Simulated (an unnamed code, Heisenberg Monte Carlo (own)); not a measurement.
**From J_ij to an ordering temperature, by hand: GdN**

The couplings of GdN come from one DFT run. What ordering temperature do they give in mean field, and can the program's values be reproduced by hand?

Program: the unnamed code. Level of theory: PBEsol with U = 6 eV on Gd f; plane-wave spin-polarised DFT, collinear, default PAW files, exchange couplings from one run's states. Results are calculated unless marked as measured.

The database entry behind the starting cell differs from later determinations by our own check (about 0.3 % long), so it need not match the best structure at ambient conditions.

In doubt: couplings from runs with rigid moments are approximate, which bears on exchange couplings and what follows from them.

**1. Starting point**

The structure is cubic, space group Fm-3m (No. 225). Conventional cell: a = 4.999 Å, b = 4.999 Å, c = 4.999 Å, α = 90.00°, β = 90.00°, γ = 90.00°. Gd has 6 N at 2.50 Å nearest. Nearest to N lie 6 Gd at 2.50 Å. Farther neighbours and most contacts between anions are not listed.

Structure file:

```cif
data_structure
_symmetry_space_group_name_H-M 'P 1'
_symmetry_Int_Tables_number 1
_cell_length_a 3.5348
_cell_length_b 3.5348
_cell_length_c 3.5348
_cell_angle_alpha 60.000
_cell_angle_beta 60.000
_cell_angle_gamma 60.000
_cell_volume 31.23
loop_
_atom_site_label
_atom_site_type_symbol
_atom_site_fract_x
_atom_site_fract_y
_atom_site_fract_z
_atom_site_occupancy
Gd1 Gd 0.00000 0.00000 0.00000 1
N2 N 0.50000 0.50000 0.50000 1
```

**2. Given**

File input.yaml:

```yaml
crystal:
  lattice:
    - [0.0, 2.4995, 2.4995]
    - [2.4995, 0.0, 2.4995]
    - [2.4995, 2.4995, 0.0]
  atoms:
    - { symbol: Gd, position: [0.0, 0.0, 0.0], spin: 6.9 }
    - { symbol: "N", position: [0.5, 0.5, 0.5] }
magnetization:
  spin_polarized: true
kpoints:
  mp_grid: { grid: [10, 10, 10] }
  band_path:
    path:
      - [0.0, 0.0, 0.0]
      - [0.5, 0.0, 0.5]
      - [0.625, 0.25, 0.625]
      - [0.375, 0.375, 0.75]
      - [0.0, 0.0, 0.0]
      - [0.5, 0.5, 0.5]
      - [0.5, 0.25, 0.75]
    npoints: 11
hamiltonian:
  xc: pbesol
  hubbard:
    sites: [{ species: Gd, l: f, u_eff: 6.0 }]
    projectors: ortho-atomic
scf:
  occupations: { method: fermi_dirac, width: 0.1 }
  lower_state_search: "off"
output:
  write_bands: true
  eigenstates:
    nscf_kmesh: { grid: [14, 14, 14] }
    top_band: c36
    exchange_couplings: { magnetic: [{ species: Gd }] }
checkpoint:
  read: ground.run
```

Run with:

```
$ dft run input.yaml --threads 4 --pin off --max-ram 8192MiB --backend cpu --events-out ev --progress --plain --runs-dir out
```

Numbers of over 12 decimals in the logs are rounded to 6 here.

The program printed:

```text
[...]
k-point 1 ↑: bands = [... 8 lower, 7.5983, 7.7996, 7.7996, 7.8143, 13.6722, 13.9880, 13.9880, 16.7613, ... 3 higher]
  k-point 2 ↑: bands = [... 8 lower, 7.6288, 7.7655, 7.7655, 7.8157, 12.3663, 13.1539, 13.1539, 17.0814, ... 3 higher]
  k-point 46 ↓: bands = [... 8 lower, 16.8535, 18.3066, 18.8668, 18.8942, 18.9544, 19.0130, 19.0407, 19.3580, ... 3 higher]
Occupation matrices written to <dir>
[key lines of the parts left out:]
SCF converged after 2 iterations
Magnetization: 6.9986 μB (14.9993 up, 8.0007 down)
Free energy (F): -9609.572367 eV
Fermi energy:    14.218857 eV
```

It took 2.4 min on 4 threads of Arm Neoverse V2, shared host; peak memory 2.1 GiB.

This run about the ferromagnetic state, at constrained moments, gave the couplings below. The convention is E = −Σ J_ij e_i·e_j over ordered pairs of unit vectors, so every pair counts twice and J > 0 favours parallel moments. The Gd atoms that carry the moments see the same couplings, so one of them stands for all; s is +1 for neighbours whose moment is parallel in this state and −1 for opposed ones.

```csv
distance (Å),neighbours z,s,J (meV)
3.53,12,+1,0.642
5.00,6,+1,0.102
6.12,24,+1,0.0107
7.07,12,+1,0.0339
7.90,24,+1,0.0201
8.66,8,+1,0.00211
9.35,48,+1,0.00234
10.00,6,+1,0.00623
10.60,24,+1,0.00217
10.60,12,+1,0.00685
```

Shells beyond 10.60 Å are left out: from this cut on the running sum stays, over the next shells, within 2.5 % of the sum out to 11.2 Å, so closeness to the program's value is partly built in; the exercise shows the formula.

**3. The molecular field**

Replace the neighbours of one spin by their thermal mean, ⟨e_j⟩ = s_j m ẑ. Since each pair enters the energy twice, the spin feels E = −h e_z with h = 2 J₀ m and J₀ = Σ z s J. A classical unit vector in this field has m = L(h/k_BT), and the Langevin function starts as L(x) ≈ x/3. A solution with m ≠ 0 first appears where 2 J₀/(3 k_BT) = 1.

| distance (Å) | z × s × J | term (meV) | running J₀ (meV) | 2 J₀/3k_B (K) |
| --- | --- | --- | --- | --- |
| 3.53 | 12 × (+1) × (0.642) | 7.70 | 7.70 | 59.6 |
| 5.00 | 6 × (+1) × (0.102) | 0.612 | 8.32 | 64.3 |
| 6.12 | 24 × (+1) × (0.0107) | 0.257 | 8.57 | 66.3 |
| 7.07 | 12 × (+1) × (0.0339) | 0.407 | 8.98 | 69.5 |
| 7.90 | 24 × (+1) × (0.0201) | 0.482 | 9.46 | 73.2 |
| 8.66 | 8 × (+1) × (0.00211) | 0.0169 | 9.48 | 73.3 |
| 9.35 | 48 × (+1) × (0.00234) | 0.112 | 9.59 | 74.2 |
| 10.00 | 6 × (+1) × (0.00623) | 0.0374 | 9.63 | 74.5 |
| 10.60 | 24 × (+1) × (0.00217) | 0.0521 | 9.68 | 74.9 |
| 10.60 | 12 × (+1) × (0.00685) | 0.0822 | 9.76 | 75.5 |

With k_B = 0.08617 meV/K: T = 2 × 9.763 / (3 × 0.08617) = 75.5 K. The program, summing all shells, gives 77.2 K.

**4. Spin waves**

A small precession e_i ∝ exp(iq·R_i) about the ferromagnet obeys ħω(q) = (2g/μ)[J(0) − J(q)], without damping, with g = 2, μ = 6.997 the moment in Bohr magnetons that a rotation carries, and J(q) = Σ J cos(q·R). At the point W, q = (0.500, 0.250, 0.750) in fractions of the reciprocal vectors:

| distance (Å) | z | Σ cos(q·R) | (z − Σ cos) × J (meV) |
| --- | --- | --- | --- |
| 3.53 | 12 | -4.00 | 10.3 |
| 5.00 | 6 | 2.00 | 0.408 |
| 6.12 | 24 | 8.00 | 0.171 |
| 7.07 | 12 | -4.00 | 0.542 |
| 7.90 | 24 | -8.00 | 0.643 |
| 8.66 | 8 | -8.00 | 0.0338 |
| 9.35 | 48 | 16.00 | 0.0749 |
| 10.00 | 6 | 6.00 | 0 |
| 10.60 | 24 | -8.00 | 0.0694 |
| 10.60 | 12 | -4.00 | 0.110 |

The sum is 12.3 meV, so ħω = 4 × 12.32 / 6.997 = 7.05 meV. The program's branch has 7.15 meV there.

**5. Long waves**

For small q, 1 − cos(q·R) ≈ (q·R)²/2, and the mean over directions gives q²R²/6. So ħω = D q² with D = (4/μ) Σ z J R²/6 = 19.2 meV Å² from the listed shells; the program's fit gives 20.5 meV Å². The weight R² lets far shells count more here than in J₀, so the short table is less accurate for D.

**6. A check against total energies**

The energy of a collinear order is −Σ z s J a spin, with the signs s of that order. Summed by program over every pair out to 11.2 Å, against the free energies of self-consistent runs at a smearing of 0.1 eV (meV a magnetic atom, above «ferro +»; q in fractions of the reciprocal vectors of the smallest cell):

| typed order | from the couplings | self-consistent | largest moment (μB) |
| --- | --- | --- | --- |
| antiferro q=(0,0,1/2) +− | 10.2 | 10.3 | 6.92 |
| antiferro q=(0,1/2,1/2) +− | 11.6 | 11.4 | 6.92 |

**7. Outcome**

- J₀ from the table: 9.76 meV
- mean-field temperature by hand: 75.5 K
- mean-field temperature of the program: 77.2 K
- magnon at W, by hand and by the program: 7.05 and 7.15 meV
- spin-wave stiffness, by hand and by the program: 19.2 and 20.5 meV Å²

What this shows: The table gives J₀ = 9.76 meV and a mean-field temperature of 75.5 K, 2.1 % from the program's value. Summed by distance, the neighbours at 3.53 Å support the order most, with 7.70 meV. The couplings miss the energies of the other orders by up to 2 %; leaving out the last 1 Å of pairs moves the sums by up to 0.370 meV. Fluctuations lower the estimate: 65.4 K by Tyablikov, 60.1 K by Monte Carlo (own code), smoothed heat-capacity peak and 66.5 K by its susceptibility peak, against 77.2 K in mean field.

To bear in mind: Couplings at another state differ pair by pair by 22 % of their summed size (both at rigid moments); this tests the other formula, not the couplings tabled. In sibling runs with other settings (the kind of rotation, the Hubbard U, the functional and Hund's J; 1 of 6 at rigid moments) the mean-field temperature, where this order stays the lowest by its couplings, runs from 31.7 to 81.8 K. This exercise is set only for crystals whose listed pairs give the program's mean-field value within 4 %, so that agreement is no test of the method. Temperatures are for classical spins of fixed length. Couplings of f moments are uncertain: rigid ones can be several times the constrained ones, and both can miss. Leaving out the upper third of the empty bands moves the rigid couplings of this run by 19 % of the largest, so the sums are far from converged. The cell is a database entry; whether it is the phase that this substance takes at low temperature was not checked, so the results belong to this structure alone. The program's own search for lower states was off in the run that this rests on. The 4f shell is half filled, so it carries no orbital moment to first order.

[Logs and program files are shortened in this print: banners, set-up blocks, solver, clock and traceback lines can be left out without a mark of their own.]

[Logs are printed without paths, hosts, clocks, repeated set-up lines and the standing remarks that a program may print on its own settings, such as how far it seeks lower states.]

[Hosts, paths, dates, database ids (printed as entryN), source tags and the programs' standing remarks are cut or masked in the printed files.]

[Where a cell is said to come from a database of computed structures, the database is the Materials Project.]
